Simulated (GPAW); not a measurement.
# Core-hole calculation of the O K edge in Ca3GeO (Pm-3m), part 2 of 2

Aim: the near-edge shape at the O K edge of Ca3GeO (Pm-3m), and what the core hole does to it.

GPAW 26.7.0; X-ray absorption from dipole matrix elements to empty bands, plane-wave PAW LDA.

So far. Step 2 (Ground state of the crystal): The mesh shows no gap, so the system is treated as a metal and the core electron is put at the Fermi level (neutral cell). Step 3 (Spectrum without a core hole, O atom 5): Main maxima below 24 eV (height): 1.8 eV (1.56), 5.5 eV (3.00), 8.0 eV (1.63) and 14.9 eV (0.94). A K edge sees empty p states on the absorber.

## 5. Spectrum with XCH, O atom 5

The holes are 6.7 Å apart. In GPAW the data set carries the hole's charge, so charge=0 means a charged cell and charge=-1 a neutral one. The excited electron is kept in the cell, where it fills the lowest empty states and screens the hole. After the field has converged, empty bands are computed with the density fixed and the dipole matrix elements are summed.

xas.py reads:

```python
import numpy as np
from ase import Atoms
from ase.parallel import parprint, paropen
from gpaw import GPAW, PW, FermiDirac, Mixer, MixerDif, setup_paths
from gpaw.test import gen
setup_paths.insert(0, '.')
gen('O', name='fch1s', xcname='LDA', corehole=(1, 0, 1), write_xml=True)
from gpaw.mpi import world
world.barrier()

atoms = Atoms('Ge2Ca6O2',
    cell=[[4.728, 0, 4.728],
     [0, 4.728, 4.728],
     [-4.728, 0, 4.728]],
    scaled_positions=[[0, 0, 0],
     [0.5, 0, 0.5],
     [0.5, 0, 0],
     [0, 0, 0.5],
     [0, 0.5, 0],
     [0.5, 0.5, 0.5],
     [0, 0.5, 0.5],
     [0.5, 0.5, 0],
     [0.25, 0.5, 0.75],
     [0.75, 0.5, 0.25]],
    pbc=True)
atoms.calc = calc = GPAW(legacy_gpaw=True, mode=PW(500, force_complex_dtype=True), xc='LDA', setups={8: 'fch1s'},
    kpts={'size': (5, 5, 5), 'gamma': True}, occupations=FermiDirac(0.1),
    charge=-1, mixer=Mixer(0.1, 5, 50), maxiter=150,
    convergence={'density': 0.0001, 'eigenstates': 1e-6}, txt='scf.txt')
energy = atoms.get_potential_energy() + calc.get_reference_energy()
ef = calc.get_fermi_level()
out = dict(energy=energy, fermi=ef, forces=atoms.get_forces().tolist())
parprint(f'all-electron energy {energy:.4f} eV, Fermi level {ef:.4f} eV')
ev = np.array([[calc.get_eigenvalues(k, s) for k in range(len(calc.get_ibz_k_points()))] for s in range(calc.get_number_of_spins())])
out['homo'], out['lumo'], out['counts'] = ev[ev < ef].max(), ev[ev > ef].min(), sorted(set((ev < ef).sum((0, 2)).tolist()))
out['filled'] = (ev[:, 0] < ef).sum(1).tolist()

from ase.units import Ha
from gpaw.xas import dipole_matrix_elements
nb = int(calc.get_number_of_electrons() / 2) + 128
top, nb = nb, nb + 8 + nb // 12
nscf = calc.fixed_density(kpts={'size': (7, 7, 7), 'gamma': True}, nbands=nb,
    convergence={'bands': top, 'eigenstates': 5e-3}, maxiter=60, txt='nscf.txt')
cell = atoms.cell.array
ops = [cell.T @ U.T @ np.linalg.inv(cell.T) for U in nscf.wfs.kd.symmetry.op_scc]
E = np.arange(-6, 34, 0.1)
fwhm = np.interp(E, [4, 25], [0.9, 3.5])
Y, X, zero, highest = 0, 0, 1e9, 1e9
for spin in range(nscf.get_number_of_spins()):
    wfs = nscf.wfs
    mine = wfs.bd.get_slice()  # this rank's bands
    A = dipole_matrix_elements(wfs.setups[8])
    eps = np.zeros((wfs.kd.nibzkpts, nb))
    d = np.zeros((3, A.shape[1], wfs.kd.nibzkpts, nb), complex)
    for kpt in wfs.kpt_u:
        if kpt.s == spin and 8 in kpt.P_ani:
            eps[kpt.k, mine] = kpt.eps_n * Ha
            d[:, :, kpt.k, mine] = (kpt.weight * wfs.nspins / 2) ** 0.5 * np.inner(A, kpt.P_ani[8])
    world.sum(eps)
    world.sum(d)
    T = np.einsum('amkn,bmkn->abkn', d, d.conj()).real
    T = sum(np.einsum('ai,ijkn,bj->abkn', R, T, R) for R in ops) / len(ops)
    empty = eps > ef
    zero, highest = min(zero, eps[empty].min()), min(highest, eps[:, top - 1].min())
    lines = [(eps, T, empty)] if spin == 0 else lines + [(eps, T, empty)]
for eps, T, empty in lines:
    f = np.einsum('aakn->akn', T).reshape(3, -1)
    x = eps.ravel() - zero
    w = np.interp(x, E, fwhm) / 2.35482
    g = np.exp(-0.5 * ((E[:, None] - x) / w) ** 2) / (w * (2 * np.pi) ** 0.5)
    Y = Y + (f * empty.ravel()) @ g.T
    X = X + (f * ~empty.ravel()) @ g.T
out.update(E=E.round(2).tolist(), xas=Y.tolist(), xes=X.tolist(), zero=zero, valid=highest - zero, nk=len(eps), nb=nb)
for i in range(0, len(E), 10):
    parprint(f'{E[i]:7.2f}', *(f'{v:10.3e}' for v in Y[:, i]))
import json
with paropen('out.json', 'w') as f:
    json.dump(out, f)
```

Started as:

```sh
> OMP_NUM_THREADS=1 mpirun -n 4 gpaw python xas.py
```

Numbers of over 12 decimals in the logs are rounded to 6 here.

The log of the run:

```text
Input parameters:
  charge: -1
  convergence: {density: 0.0001,
                eigenstates: 1e-06}
  kpts: {gamma: True,
         size: (5, 5, 5)}
  maxiter: 150
  mixer: {backend: pulay,
          beta: 0.1,
          method: separate,
          nmaxold: 5,
          weight: 50}
  mode: {ecut: 500.0,
         force_complex_dtype: True,
         name: pw}
  occupations: {fixmagmom: False,
                name: fermi-dirac,
                width: 0.1}
  setups: {8: fch1s}

Initialize ...

[... PAW data sets ...]

Reference energy: -228339.261966  # eV

Spin-paired calculation

[... convergence settings ...]
Symmetries present (total): 24
  [... symmetry matrices ...]

125 k-points: 5 x 5 x 5 Monkhorst-Pack grid
10 k-points in the irreducible part of the Brillouin zone
       k-points in crystal coordinates                weights
   0:     0.00000000    0.00000000    0.00000000          1/125
   1:     0.20000000    0.20000000    0.00000000          8/125
   2:     0.20000000    0.20000000    0.20000000          6/125
   3:     0.40000000    0.20000000    0.00000000         12/125
   4:     0.40000000    0.20000000    0.40000000         24/125
   5:     0.40000000    0.40000000   -0.40000000         12/125
   6:     0.40000000    0.40000000   -0.20000000         24/125
   7:     0.40000000    0.40000000    0.00000000          8/125
   8:     0.40000000    0.40000000    0.20000000         24/125
   9:     0.40000000    0.40000000    0.40000000          6/125

Wave functions: Plane wave expansion
  Cutoff energy: 500.000 eV
  Number of coefficients (min, max): 5329, 5392
  Pulay-stress correction: 0.000000 eV/Ang^3 (de/decut=0.000000)
  Using FFTW library
  Wavefunction extrapolation:
    Improved wavefunction reuse through dual PAW basis

Occupation numbers: Fermi-Dirac:
  width: 0.1000  # eV

Eigensolver
   Davidson(niter=2)

Densities:
  Coarse grid: 35*35*35 grid
  Fine grid: 70*70*70 grid
  Total Charge: 0.000000

Density mixing:
  Method: separate
  Backend: pulay
  Linear mixing parameter: 0.1
  old densities: 5
  Width of damping distribution: 1.1
  Damping of long wavelength oscillations: 50

[... Hamiltonian set-up ...]
Number of atoms: 10
Number of atomic orbitals: 46
Number of bands in calculation: 46
Number of valence electrons: 81
Bands to converge: occupied

... initialized

Initializing position-dependent things.

Density initialized from atomic densities
Creating initial wave functions:
  46 bands from LCAO basis set

         O    Ca    O

         Ca         Ca
             Ge

              Ca
       Ca         Ca

             Ge

Atomic positions and initial magnetic moments

Positions:
   0 Ge     0.000000    0.000000    0.000000    ( 0.0000,  0.0000,  0.0000)
   1 Ge     0.000000    0.000000    4.728000    ( 0.0000,  0.0000,  0.0000)
   2 Ca     2.364000    0.000000    2.364000    ( 0.0000,  0.0000,  0.0000)
   3 Ca    -2.364000    0.000000    2.364000    ( 0.0000,  0.0000,  0.0000)
   4 Ca     0.000000    2.364000    2.364000    ( 0.0000,  0.0000,  0.0000)
   5 Ca     0.000000    2.364000    7.092000    ( 0.0000,  0.0000,  0.0000)
   6 Ca    -2.364000    2.364000    4.728000    ( 0.0000,  0.0000,  0.0000)
   7 Ca     2.364000    2.364000    4.728000    ( 0.0000,  0.0000,  0.0000)
   8 O     -2.364000    2.364000    7.092000    ( 0.0000,  0.0000,  0.0000)
   9 O      2.364000    2.364000    7.092000    ( 0.0000,  0.0000,  0.0000)

Unit cell:
           periodic     x           y           z      points  spacing
  1. axis:    yes    4.728000    0.000000    4.728000    35     0.1560
  2. axis:    yes    0.000000    4.728000    4.728000    35     0.1351
  3. axis:    yes   -4.728000    0.000000    4.728000    35     0.1560

  Lengths:   6.686402   6.686402   6.686402
  Angles:   60.000000  90.000000  60.000000

Effective grid spacing dv^(1/3) = 0.1702

iter:   1   -73.500558
iter:   2   -71.195215   -0.36  -1.13
iter:   3   -67.723269   -0.60  -1.23
iter:   4   -67.513229   -1.21  -1.41
iter:   5   -67.443630   -1.86  -1.51
iter:   6   -67.429387   -1.81  -1.83
iter:   7   -67.396073   -2.18  -2.26
iter:   8   -67.403918c  -2.43  -2.44
iter:   9   -67.415703c  -2.57  -2.65
iter:  10   -67.417796c  -2.88  -2.78
iter:  11   -67.422577c  -2.97  -3.09
iter:  12   -67.424686c  -3.41  -3.06
iter:  13   -67.426842c  -3.29  -3.03
iter:  14   -67.427823c  -3.64  -2.96
[...]
iter:  22   -67.446003c  -4.18  -3.41
iter:  23   -67.446034c  -4.47  -3.88
iter:  24   -67.446103c  -4.91  -3.75
iter:  25   -67.446130c  -5.08  -4.14c
iter:  26   -67.446143c  -5.32  -4.21c
iter:  27   -67.446156c  -5.29  -4.59c
iter:  28   -67.446168c  -5.23  -4.63c
iter:  29   -67.446181c  -5.34  -4.71c
iter:  30   -67.446186c  -5.66  -4.99c
iter:  31   -67.446189c  -5.72  -5.13c
iter:  32   -67.446193c  -5.55  -5.23c
iter:  33   -67.446196c  -5.78  -5.38c
iter:  34   -67.446198c  -5.85  -5.38c
iter:  35   -67.446200c  -5.67  -5.31c
iter:  36   -67.446201c  -5.98  -5.26c
iter:  37   -67.446202c  -6.07c -5.17c

Converged after 37 iterations.

Dipole moment: (-0.571071, -0.000000, -0.000000) |e|*Ang

Energy contributions relative to reference atoms: (reference = -228339.261966)

Kinetic:        +46.551403
Potential:      -29.831441
External:        +0.000000
XC:             -80.315964
Entropy (-ST):   -0.140998
Local:           -3.779702
SIC:             +0.000000
--------------------------
Free energy:    -67.516701
Extrapolated:   -67.446202

Showing only first 2 kpts
 Kpt  Band  Eigenvalues  Occupancy
  0    38      6.23203    1.99896
  0    39      6.23204    1.99896
  0    40      6.28181    1.99829
  0    41      6.28198    1.99828

  1    38      5.47814    2.00000
  1    39      5.47821    2.00000
  1    40      6.79299    1.75070
[...]
Fermi level: 6.98791

No gap
No difference between direct/indirect transitions

Forces in eV/Ang:
  0 Ge    0.00000    0.00000    0.00000
  1 Ge   -0.00000    0.00000    0.00000
  2 Ca    0.00000   -0.91419    0.00000
  3 Ca    0.00000    0.91419    0.00000
  4 Ca   -0.91419    0.00000    0.00000
  5 Ca    0.91419    0.00000   -0.00000
  6 Ca    0.00000   -0.00000   -0.91419
  7 Ca    0.00000    0.00000    0.91419
  8 O     0.00000    0.00000   -0.00000
  9 O    -0.00000    0.00000    0.00000
Scalar-relativistic atomic LDA calculation for O (Oxygen, Z=8)
Core hole in 1s state (1s occupation: 1.0)
300 radial gridpoints.
|------------------------------------------------|
|------------------------------------------------|
[... the atom generator's iteration count ...]

Energy contributions:
-------------------------
Kinetic:      +54.046737
XC:            -5.876031
Potential:   -102.458324
-------------------------
Total:        -54.287618

state      eigenvalue         ekin         rmax
-----------------------------------------------
1s^1.0 :   -21.731873    30.611423        0.127
2s^2.0 :    -1.594915     4.066245        0.801
2p^4.0 :    -1.067100     3.825706        0.682
-----------------------------------------------
(units: Bohr and Hartree)

Generating PAW setup
Kinetic energy of the core from tauc = 30.636371
Cutoffs:
rc(s)=1.300
rc(p)=1.130
rc(d)=1.170
rc(vbar)=1.300
rc(comp)=1.260
rc(nct)=1.300

Kinetic energy of the core states: 30.611423
Charge: 1.0
Core electrons: 1.0
Valence electrons: 6.0
Pseudo-core charge: 0.000198
Shape function alpha=6.299
Pseudo-electron charge 5.280306
state    eigenvalue         norm
--------------------------------
2s(2) :    -1.594915     1.065643
*s    :    -0.594915
2p(4) :    -1.067100     0.787205
*p    :    -0.067100
*d    :     0.000000
--------------------------------

Diagonalizing with gridspacing h=0.050

state   all-electron     PAW
-------------------------------
2s:      -1.594915    -1.596334
2p:      -1.067100    -1.073375
*d:                   -0.060686
*f:                   -0.013559
-------------------------------
all-electron energy -228406.7082 eV, Fermi level 6.9879 eV
[...]
31.00  4.711e-05  4.711e-05  4.711e-05
  32.00  4.423e-05  4.423e-05  4.423e-05
  33.00  3.818e-05  3.818e-05  3.818e-05
```

Wall time 80 s (4 MPI ranks of Intel Xeon Platinum 8488C (Sapphire Rapids), shared host); peak memory 0.42 GiB; 5.3 min of CPU time.

The O K spectrum, O atom 5, excited-electron core hole (neutral cell) (energy from the lowest empty level; intensity scaled to a mean of 1 over the first 20 eV):

```csv
E (eV),intensity
-2.0,0.00
-1.0,0.00
0.0,0.70
1.0,1.90
2.0,1.22
3.0,1.10
4.0,2.90
5.0,1.78
6.0,0.65
7.0,1.18
8.0,0.44
9.0,0.29
10.0,0.46
11.0,0.59
12.0,0.71
13.0,0.90
14.0,1.01
15.0,0.92
16.0,0.78
17.0,0.71
18.0,0.72
19.0,0.81
20.0,0.98
21.0,1.08
22.0,1.07
23.0,1.04
24.0,0.98
25.0,0.90
26.0,0.86
27.0,0.84
```

Main maxima below 24 eV (height): 0.8 eV (1.96), 3.9 eV (2.90), 6.9 eV (1.19), 14.0 eV (1.01) and 21.2 eV (1.09). 

The total-energy difference is 535.37 eV. One term is added: -8.83 eV, since the hole is spin-paired here and a spin-polarised one costs that much less in the free atom (computed apart). The photon energy is then 526.54 eV. The functional leaves an error in such absolute values: in the free atom LDA prices this hole 4.1 eV below PBE (computed apart), and PBE is itself good to a few eV.

## 6. Reference energy of the cell

The cell changes for the next run, so it gets a reference energy of its own.

scf.py reads:

```python
import numpy as np
from ase import Atoms
from ase.parallel import parprint, paropen
from gpaw import GPAW, PW, FermiDirac, Mixer, MixerDif, setup_paths
from gpaw.test import gen
setup_paths.insert(0, '.')
gen('O', name='nch1s', xcname='LDA', corehole=(1, 0, 0), write_xml=True)
from gpaw.mpi import world
world.barrier()

atoms = Atoms('GeCa3O',
    cell=[[4.728, 0, 0],
     [0, 4.728, 0],
     [0, 0, 4.728]],
    scaled_positions=[[0, 0, 0],
     [0.5, 0, 0.5],
     [0, 0.5, 0.5],
     [0.5, 0.5, 0],
     [0.5, 0.5, 0.5]],
    pbc=True)
atoms.calc = calc = GPAW(legacy_gpaw=True, mode=PW(500, force_complex_dtype=True), xc='LDA', setups={4: 'nch1s'},
    kpts={'size': (5, 5, 5), 'gamma': True}, occupations=FermiDirac(0.1),
    charge=0, mixer=Mixer(0.1, 5, 50), maxiter=150,
    convergence={'density': 0.0001, 'eigenstates': 1e-6}, txt='scf.txt')
energy = atoms.get_potential_energy() + calc.get_reference_energy()
ef = calc.get_fermi_level()
out = dict(energy=energy, fermi=ef, forces=atoms.get_forces().tolist())
parprint(f'all-electron energy {energy:.4f} eV, Fermi level {ef:.4f} eV')
ev = np.array([[calc.get_eigenvalues(k, s) for k in range(len(calc.get_ibz_k_points()))] for s in range(calc.get_number_of_spins())])
out['homo'], out['lumo'], out['counts'] = ev[ev < ef].max(), ev[ev > ef].min(), sorted(set((ev < ef).sum((0, 2)).tolist()))
out['filled'] = (ev[:, 0] < ef).sum(1).tolist()
import json
with paropen('out.json', 'w') as f:
    json.dump(out, f)
```

Started as:

```sh
> OMP_NUM_THREADS=1 mpirun -n 4 gpaw python scf.py
```

The log of the run:

```text
Input parameters:
  convergence: {density: 0.0001,
                eigenstates: 1e-06}
  kpts: {gamma: True,
         size: (5, 5, 5)}
  maxiter: 150
  mixer: {backend: pulay,
          beta: 0.1,
          method: separate,
          nmaxold: 5,
          weight: 50}
  mode: {ecut: 500.0,
         force_complex_dtype: True,
         name: pw}
  occupations: {fixmagmom: False,
                name: fermi-dirac,
[...]
2s(2) :    -0.872866     1.079797
*s    :     0.127134
2p(4) :    -0.337925     0.876472
*p    :     0.662075
*d    :     0.000000
--------------------------------

Diagonalizing with gridspacing h=0.050

state   all-electron     PAW
-------------------------------
2s:      -0.872866    -0.873954
2p:      -0.337925    -0.341740
*d:                    0.050276
*f:                    0.077289
-------------------------------
all-electron energy -114471.0184 eV, Fermi level 6.2241 eV
[key lines of the parts left out:]
Converged after 16 iterations.
Dipole moment: (-0.000000, -0.000000, -0.000000) |e|*Ang
Free energy:    -26.058859
Fermi level: 6.22407
```

The job ended after 5.4 s (4 MPI ranks; peak memory 0.18 GiB; 20 s of CPU time).

Reference energy: -114471.018 eV with the cores included.

## 7. Spectrum with XCH, O atom 5

A smaller cell brings the holes closer; here they are 4.7 Å apart.

Changed against the first core-hole run: supercell atoms from 10 to 5.

xas.py, as its differences from that of step 5:

```diff
@@ -10,18 +10,13 @@
 
-atoms = Atoms('Ge2Ca6O2',
-    cell=[[4.728, 0, 4.728],
-     [0, 4.728, 4.728],
-     [-4.728, 0, 4.728]],
+atoms = Atoms('GeCa3O',
+    cell=[[4.728, 0, 0],
+     [0, 4.728, 0],
+     [0, 0, 4.728]],
     scaled_positions=[[0, 0, 0],
      [0.5, 0, 0.5],
-     [0.5, 0, 0],
-     [0, 0, 0.5],
-     [0, 0.5, 0],
-     [0.5, 0.5, 0.5],
      [0, 0.5, 0.5],
      [0.5, 0.5, 0],
-     [0.25, 0.5, 0.75],
-     [0.75, 0.5, 0.25]],
+     [0.5, 0.5, 0.5]],
     pbc=True)
-atoms.calc = calc = GPAW(legacy_gpaw=True, mode=PW(500, force_complex_dtype=True), xc='LDA', setups={8: 'fch1s'},
+atoms.calc = calc = GPAW(legacy_gpaw=True, mode=PW(500, force_complex_dtype=True), xc='LDA', setups={4: 'fch1s'},
     kpts={'size': (5, 5, 5), 'gamma': True}, occupations=FermiDirac(0.1),
@@ -39,3 +34,3 @@
 from gpaw.xas import dipole_matrix_elements
-nb = int(calc.get_number_of_electrons() / 2) + 128
+nb = int(calc.get_number_of_electrons() / 2) + 66
 top, nb = nb, nb + 8 + nb // 12
@@ -51,3 +46,3 @@
     mine = wfs.bd.get_slice()  # this rank's bands
-    A = dipole_matrix_elements(wfs.setups[8])
+    A = dipole_matrix_elements(wfs.setups[4])
     eps = np.zeros((wfs.kd.nibzkpts, nb))
@@ -55,5 +50,5 @@
     for kpt in wfs.kpt_u:
-        if kpt.s == spin and 8 in kpt.P_ani:
+        if kpt.s == spin and 4 in kpt.P_ani:
             eps[kpt.k, mine] = kpt.eps_n * Ha
-            d[:, :, kpt.k, mine] = (kpt.weight * wfs.nspins / 2) ** 0.5 * np.inner(A, kpt.P_ani[8])
+            d[:, :, kpt.k, mine] = (kpt.weight * wfs.nspins / 2) ** 0.5 * np.inner(A, kpt.P_ani[4])
     world.sum(eps)
```

Started as:

```sh
> OMP_NUM_THREADS=1 mpirun -n 4 gpaw python xas.py
```

The log of the run:

```text
Input parameters:
  charge: -1
  convergence: {density: 0.0001,
                eigenstates: 1e-06}
  kpts: {gamma: True,
         size: (5, 5, 5)}
  maxiter: 150
  mixer: {backend: pulay,
          beta: 0.1,
          method: separate,
          nmaxold: 5,
          weight: 50}
  mode: {ecut: 500.0,
         force_complex_dtype: True,
         name: pw}
  occupations: {fixmagmom: False,
[...]
*p    :    -0.067100
*d    :     0.000000
--------------------------------

Diagonalizing with gridspacing h=0.050

state   all-electron     PAW
-------------------------------
2s:      -1.594915    -1.596334
2p:      -1.067100    -1.073375
*d:                   -0.060686
*f:                   -0.013559
-------------------------------
all-electron energy -113935.5540 eV, Fermi level 7.1608 eV
[...]
32.00  4.594e-05  4.594e-05  4.594e-05
  33.00  4.359e-05  4.359e-05  4.359e-05
[key lines of the parts left out:]
Converged after 30 iterations.
Dipole moment: (-0.000000, -0.000000, -0.000000) |e|*Ang
Free energy:    -41.305855
Fermi level: 7.16079
```

It took 15 s on 4 MPI ranks; peak memory 0.24 GiB.

```
E (eV)  first run  this run
  -2.0       0.00      0.00
  -1.0       0.00      0.01
   0.0       0.70      1.01
   1.0       1.90      1.50
   2.0       1.22      0.83
   3.0       1.10      1.78
   4.0       2.90      3.79
   5.0       1.78      0.45
   6.0       0.65      0.72
   7.0       1.18      0.99
   8.0       0.44      0.32
   9.0       0.29      0.33
  10.0       0.46      0.46
  11.0       0.59      0.68
  12.0       0.71      0.94
  13.0       0.90      1.08
  14.0       1.01      0.95
  15.0       0.92      0.80
  16.0       0.78      0.71
  17.0       0.71      0.73
  18.0       0.72      0.78
  19.0       0.81      0.90
  20.0       0.98      1.06
  21.0       1.08      1.10
  22.0       1.07      1.03
  23.0       1.04      0.98
  24.0       0.98      0.93
  25.0       0.90      0.87
```

The scaled spectrum changes by 32 % r.m.s. The highest intensity below 16 eV goes from 3.9 eV (2.90) to 3.8 eV (4.07).

The photon energy of the zero moves by +0.09 eV.

## 8. What the core hole does

Both curves are counted from their own zero, so only the shift of weight within the empty states shows.

```csv
E (eV),no hole,XCH
-2.0,0.00,0.00
-1.0,0.00,0.00
0.0,0.01,0.70
1.0,0.69,1.90
2.0,1.49,1.22
3.0,1.10,1.10
4.0,0.82,2.90
5.0,2.50,1.78
6.0,2.53,0.65
7.0,1.29,1.18
8.0,1.63,0.44
9.0,0.74,0.29
10.0,0.39,0.46
11.0,0.45,0.59
12.0,0.54,0.71
13.0,0.69,0.90
14.0,0.85,1.01
15.0,0.94,0.92
16.0,0.84,0.78
17.0,0.69,0.71
18.0,0.66,0.72
19.0,0.69,0.81
20.0,0.72,0.98
21.0,0.82,1.08
22.0,0.90,1.07
23.0,0.91,1.04
24.0,0.92,0.98
25.0,0.93,0.90
26.0,0.90,0.86
```

With each curve scaled to its own mean, the area from −2 to 6 eV with the hole is 9.8 against 8.0, and the centre of weight from −1 to 20 eV moves by -0.4 eV: the hole pulls the absorber's empty states down.

## 9. Results

```yaml
absorber_and_edge: O K, atom 5 of the ground-state input (counted from 1)
surroundings: 6 Ca at 2.36 Å (octahedral, site symmetry m-3m)
highest_intensity_below_16_ev: 3.9 eV above the zero, height 2.90
photon_energy_of_the_zero_with_the_added_terms: 526.5 eV (raw 535.4 eV; LDA puts this hole about 4 eV below PBE, itself good to a few eV)
```

**Reading.** The O K edge of atom 5, with 6 Ca at 2.36 Å (octahedral, site symmetry m-3m), has its highest intensity of the first 16 eV at 3.9 eV above the zero, near 530 eV in photon energy (LDA puts this hole about 4 eV below PBE, itself good to a few eV), 2.9 times the mean level of the first 20 eV (Gaussian full width 0.9 eV up to 4 eV, rising linearly to 3.5 eV at 25 eV). With each curve scaled to its own mean, the area from −2 to 6 eV with the hole is 9.8 against 8.0, and the centre of weight from −1 to 20 eV moves by -0.4 eV: the hole pulls the absorber's empty states down. Changing the supercell atoms from 10 to 5 alters the shape by 32 % r.m.s., so the choice matters here. The unit cell's mesh shows no gap over 0.35 eV. That is right for a metallic compound; for a small-gap or correlated insulator it would be the fault of the functional or of the assumed magnetic order, and the hole would be screened too well. The structure is a published determination, not relaxed.

[Banner, clock and machine lines of the logs are left out without a mark of their own.]

[Logs are printed without paths, hosts, clocks, repeated set-up lines and the standing remarks that a program may print on its own settings, such as how far it seeks lower states.]

[Hosts, paths, dates, database ids (printed as entryN), source tags and the programs' standing remarks are cut or masked in the printed files.]

[Lists of maxima count a maximum above −3 eV only where it reaches 4 % of the highest in the window and stands out from its surroundings by 2 % of it (1.5 % where it reaches 55 %); shoulders and weaker maxima are passed over, and of the rest the first, up to two pre-edge ones and the few strongest are named.]
